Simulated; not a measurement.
# The vacancy V_Si in SiC (F-43m) at charge −1, part 2 of 2

Aim: the structure, spin and electronic states of V_Si in SiC (F-43m) with charge −1. The model is a cell of 64 host atoms with 1 Si taken out.

Plane-wave PAW DFT, r2SCAN; relaxation and single points of a defect supercell at fixed charge in a uniform background.

So far: The starting structure; Relaxing the atoms, r2SCAN.

**3. Single point**

Level of this step: plane-wave PAW DFT, r2SCAN; single point of a charged defect supercell on the structure relaxed with r2SCAN; PAW set soft_1.

Defect states can disperse in a cell of this size, so the energy is taken again at a 2×2×2 shifted mesh, on the relaxed structure. This run also reports how far each state near the gap is spread, and the spin density at the nuclei.

The sampling is now a 2×2×2 shifted mesh.

Input file qm1_M1.point/input.yaml:

```yaml
crystal:
  checkpoint: "../qm1_M1.relax.run"
  host: checkpoint
total_charge: -1
basis:
  ecutwfc: 500
  xc_grid: 2
hamiltonian:
  xc: r2scan
  pseudopotentials: { kind: paw, paw: { folder: soft_1 } }
kpoints:
  mp_grid: { grid: [2, 2, 2], shift: [0.5, 0.5, 0.5] }
magnetization:
  spin_polarized: true
  initial_magnetization: 1
  spin_locking: { lock_magnetization: hard }
scf:
  occupations: { method: fermi_dirac, width: 0.01 }
  max_iter: 100
output:
  forces: true
  eigenvalues: true
  charged_corrections:
    epsilon: 7.06
    static_epsilon: 10.43
    defect_position: [0.5, 0.5, 0.5]
  eigenstates: { localisation: true }
  populations: true
  efg: {}
checkpoint:
  read: "../qm1_M1.relax.run"
  write: "../qm1_M1.point.run"
  compress: false
  write_wavefunctions: false
  write_every: 100000
```

The run is started by

```sh
$ dft run input.yaml --threads 8 --pin off --max-ram 15073MiB --backend cpu --events-out ev --progress --plain --runs-dir out
```

Numbers of over 12 decimals in the logs are rounded to 6 here.

What it wrote:

```text
[...]
crystal.checkpoint: the structure is that of <dir>, a `relax` run, at its step 12: its result, under r2scan at a charge of -1 e; 63 atoms read, 0 with a starting moment; crystal.structure_sha256 for this input is
[...]
Crystal: 63 atoms, lattice volume = 661.501 Å³
Basis set: ecut = 500 eV, 16831 PW (Γ), exchange–correlation on 128×128×128 points (8 copies of the dense FFT grid, shifted against one another)
Bands: 190, of which v1, the nominal top of the filled ones, is band 127 counted from 1 (126 counted from 0)
Symmetry: 1 space group operations
[...]
k-points: 4 of 8 (time reversal used)
[...]
Stability of the state it starts from, as read at its close in the collinear treatment: not read, because the mixer in use, unlike msr1, does not test its closes by its own steps (another_mixer); its run was given moments
Starting moments: Σ|m| = 1 μB on 63 of 63 sites; this step starts from the density that it was given
[...]
SCF iter  11: F=-27865.904191 eV  HF=-27865.904191 eV  |F-HF|=6.74e-9  |Δ(HF+E_count)|=   1.97e-8  Δρ=9.36e-7 (↑8.35e-7 ↓9.36e-7)  dr2=1.74e-8  dr2_τ=1.00e-10  dr2_m=4.27e-10  M=1.000 μB ∫|m|=3.136 μB  ethr=1.75e-11  ⟨swp⟩=3.8  Hψ=3527  notcnv=0
SCF 1 converged in 11 iterations: F = -27865.904191 eV  dr2 = 1.74e-8
[...]
this state was not tested for a lower state beside it, because the mixer in use, unlike msr1, does not test its closes by its own steps (another_mixer; see scf.mixing.algorithm and scf.lower_state_search)
SCF converged after 11 iterations
Magnetization: 1.0000 μB (127.0000 up, 126.0000 down)
Absolute magnetization: 3.1446 μB (∫|ρ↑−ρ↓|, with the PAW one-centre terms)
[...]
Per-site moments (μB) at R_I (Å): [(-3.100247803011435e-5, 0.777094), (-0.000263972, 0.776789), (-0.000262461, 0.776798), [... 60 left out ...]
Free energy (F): -27865.904191 eV
[...]
Internal energy: -27865.904191 eV  (E = F + TS)
E sigma→0 (E₀):  -27865.904191 eV
Fermi energy:    10.192878 (↑ 10.073429, ↓ 10.192878) eV
[...]
--- Forces (eV/Å), atoms counted from 1 ---
  atom   1  Si    -0.03731563    -0.04169502     0.03867226
  atom   2  Si    -0.03980294    -0.02323457     0.02815570
  [... 5 atoms left out ...]
  atom   8  C      0.10139661     0.02974967    -0.10264921
  [... 10 atoms left out ...]
  atom  19  Si     0.04518433     0.02480851     0.08651663
  [... 7 atoms left out ...]
  atom  27  Si    -0.05116415     0.00234540     0.00887632
  atom  28  Si    -0.10531918     0.01170115    -0.03721758
  [... 2 atoms left out ...]
  atom  31  C      0.06711328     0.12307283    -0.03347332
  [... 2 atoms left out ...]
  atom  34  Si    -0.08543545     0.02523207    -0.04570263
  [... 9 atoms left out ...]
  atom  44  Si     0.03753431     0.01166696     0.10603991
  [... 1 atom left out ...]
  atom  46  C      0.03442198     0.12288166    -0.06732394
  [... 6 atoms left out ...]
  atom  53  C     -0.00452129    -0.06402741     0.00568167
  [... 3 atoms left out ...]
  atom  57  Si     0.04628116    -0.07876157     0.09963217
  [... 6 atoms left out ...]
  max |Σ_I F_I| component: 1.09e-2 eV/Å
--- PAW observables at the nuclei: V_zz in 10²¹ V/m², potentials from the cell's mean, atoms counted from 1 ---
  [... 14 lines on atoms farther from the defect left out ...]
  atom   8  C  V_zz =    +2.431188   η = 0.0355   by run symmetry: allowed
            electrostatic potential = -418.369945 V   contact ρ = 866.666175 e/Å³   contact ρ_s (e/Å³): all electrons +0.850273, valence +1.244066
  [... 20 lines on atoms farther from the defect left out ...]
  atom  19  Si V_zz =    -1.639281   η = 0.3748   by run symmetry: allowed
[...]
atom  27  Si V_zz =    -2.037455   η = 0.3098   by run symmetry: allowed
[...]
atom  28  Si V_zz =    -1.981574   η = 0.2667   by run symmetry: allowed
[...]
atom  31  C  V_zz =    +1.989994   η = 0.0297   by run symmetry: allowed
[...]
atom  34  Si V_zz =    -1.639014   η = 0.3737   by run symmetry: allowed
[...]
atom  44  Si V_zz =    -1.989464   η = 0.2652   by run symmetry: allowed
[...]
atom  46  C  V_zz =    +1.973997   η = 0.0302   by run symmetry: allowed
[...]
atom  53  C  V_zz =    +3.206495   η = 0.0109   by run symmetry: allowed
[...]
atom  57  Si V_zz =    -1.792652   η = 0.2132   by run symmetry: allowed
[...]
--- Charged-cell corrections in eV (Makov–Payne, q = -1.000 e, ε = 7.060 of the electrons, 10.430 with the ions) ---
[...]
E_corr1          = +0.332082  (monopole, q²α_M/2εL)
  F Makov-Payne    = n/a  (the rows are of the electrons' constant alone; dft place-levels tells what screens the charge)
[...]
--- Band table (eV; the first three rows and the last of 8) ---
[...]
[... further k-points left out ...]
--- Löwdin populations: 63 sites ---
  site symbol       q [e]    m [muB]
     0     Si      2.9604    -0.0002
     1     Si      2.9581    -0.0015
  [... 5 atoms left out ...]
     7      C      4.8305     0.6340
  [... 10 atoms left out ...]
    18     Si      2.9511    -0.0179
  [... 7 atoms left out ...]
    26     Si      2.9521    -0.0231
    27     Si      2.9542    -0.0141
  [... 2 atoms left out ...]
    30      C      4.8644     0.5344
  [... 2 atoms left out ...]
    33     Si      2.9510    -0.0179
  [... 9 atoms left out ...]
    43     Si      2.9543    -0.0140
  [... 1 atom left out ...]
    45      C      4.8656     0.5312
  [... 6 atoms left out ...]
    52      C      4.7618    -0.8021
  [... 3 atoms left out ...]
    56     Si      2.9528    -0.0141
  [... 6 atoms left out ...]
  spilling = 0.010516 (of n_electrons = 253.000000)
```

Run time: 2.2 min. Hardware: 8 threads of Arm Neoverse N1, shared host; peak memory 5.7 GiB.

In the SCF lines HF is the Harris–Foulkes energy and dr2 the Hartree energy of the density residual, in eV; the loop may stop once dr2 is under the threshold and the program's other checks hold. Hψ counts applications of the Hamiltonian.

Under r2SCAN at a 2×2×2 shifted mesh the largest force component on this structure is 0.12 eV/Å, so it isn't at rest in these settings.

States next to the filling edge at the first k-point, on the run's own zero (eigenstates.tsv). The participation number counts the atoms that a state is spread over, of 63; bands count from 0.

```tsv
spin	band	energy (eV)	occupation	participation	largest share on	share
down	120	8.270	1.00	40.1	C22	0.05
down	121	8.394	1.00	43.2	C29	0.04
down	122	8.430	1.00	17.7	C53	0.20
down	123	8.717	1.00	43.6	C8	0.04
down	124	8.739	1.00	45.8	C5	0.04
down	125	9.871	1.00	11.2	C46	0.16
down	126	10.603	0.00	5.0	C8	0.43
down	127	10.857	0.00	5.6	C31	0.30
down	128	11.793	0.00	58.7	Si4	0.03
down	129	11.828	0.00	58.9	Si9	0.02
down	130	11.869	0.00	59.2	Si1	0.03
up	121	8.361	1.00	24.1	C31	0.11
up	122	8.384	1.00	43.2	C29	0.04
up	123	8.664	1.00	42.2	C61	0.04
up	124	8.698	1.00	43.2	C8	0.05
up	125	8.990	1.00	4.5	C8	0.45
up	126	9.517	1.00	6.7	C46	0.27
up	127	10.878	0.00	3.6	C53	0.51
up	128	11.797	0.00	59.1	Si4	0.02
up	129	11.810	0.00	58.6	Si3	0.02
up	130	11.853	0.00	58.5	C53	0.03
up	131	13.188	0.00	56.4	Si12	0.03
```

Under r2SCAN at the first k-point of a 2×2×2 shifted mesh, the highest filled state is spin down, spread over 11 of 63 atoms, and the lowest empty one, 0.73 eV above it, is spin down, spread over 5 of 63 atoms.

Löwdin populations of the atoms near the centre, and their excess over far atoms of the same element, which can also hold differences between inequivalent host sites (the log counts sites from 0):

```tsv
atom	distance from the centre (Å)	electrons	excess
C31	2.02	4.864	-0.112
C46	2.03	4.866	-0.111
C8	2.06	4.830	-0.146
C53	2.10	4.762	-0.215
Si28	3.05	2.954	-0.005
Si19	3.06	2.951	-0.009
Si27	3.06	2.952	-0.008
Si57	3.06	2.953	-0.007
```

The largest moments in the atoms' spheres: C53 -0.41, C8 0.33, C31 0.28, C46 0.28, C54 -0.03, C55 -0.03 μB.

From the caveats of place-levels on the r2SCAN run of this state at a 2×2×2 shifted mesh, each cut to its opening words:

- charge −1 (1 μB): it parts from the run at its places by a charge that spreads by about 2.5 Å along one vector (1.5 Å or more is wide), by its potential at epsilon 7.06, taken [...]
- charge −1 (1 μB): flagged: stability check not made

**4. What came out**

| Quantity | Value |
| --- | --- |
| charge | −1 |
| total moment | 1.00 μB, locked in the input |
| energy over the lowest state of this charge, uncorrected | 0.18 eV |
| energy gained in the first finished relaxation of this state as set up | 2.78 eV, from the randomly displaced start |
| largest displacement from the ideal sites | 0.21 Å |
| atoms nearest to the centre | C 2.02, C 2.03, C 2.06, C 2.10, Si 3.05, Si 3.06, Si 3.06, Si 3.06, Si 3.06, Si 3.07, Si 3.07, Si 3.07, Si 3.07, Si 3.07 Å |
| correction by place-levels, image charge and alignment (r2SCAN) | 0.55 eV |
| highest filled state at the first k-point | spin down, spread over 11 of 63 atoms |
| lowest empty state at the first k-point | 0.73 eV above it, spin down, spread over 5 of 63 atoms |
| largest moment in an atom's sphere | -0.41 μB on C53 |

What this shows: With three holes on this vacancy, spin 3/2 (3 μB) is the likely ground state, so this state at a lower moment may be an excited one. place-levels (r2SCAN) holds charge −1 at 3 μB (lowest) and 1 μB (0.18 eV over the lowest), and puts (0/−1) at 0.90 eV and (−1/−2) at 1.88 eV (with band filling) above the valence top, with a gap of 1.69 eV. At charge −1 the cell relaxes by 2.78 eV from its start (a figure that depends in part on that start) in its first finished relaxation; after the last one (r2SCAN) atoms stand up to 0.21 Å from the ideal sites; at the first k-point the highest filled state is spread over 11 of 63 atoms and the lowest empty one lies 0.73 eV above it. Another run of this charge, with another spin or start, lies 0.18 eV lower under r2SCAN at a 2×2×2 shifted mesh, a margin that sampling or further relaxation can turn. The energy fell by 2.783 eV from the randomly displaced start; against the sites as typed, C53 ends farthest off, by 0.21 Å, once the mean shift is taken out. What this leaves open: the images are only 8.7 Å apart; r2SCAN makes the gap too small and tends to spread out bound carriers; force components of up to 0.12 eV/Å remain in a run at the final settings.

[Logs are printed without paths, hosts, clocks, repeated set-up lines and the standing remarks that a program may print on its own settings, such as how far it seeks lower states.]

[Hosts, paths, dates, database ids (printed as entryN), source tags and the programs' standing remarks are cut or masked in the printed files.]

[A defect's name tells the site on which it was built; relaxed atoms can leave that site.]

[For some hosts the program warned that the k-mesh of the response run may be too coarse for force constants and the static dielectric constant; such warnings are not shown here.]
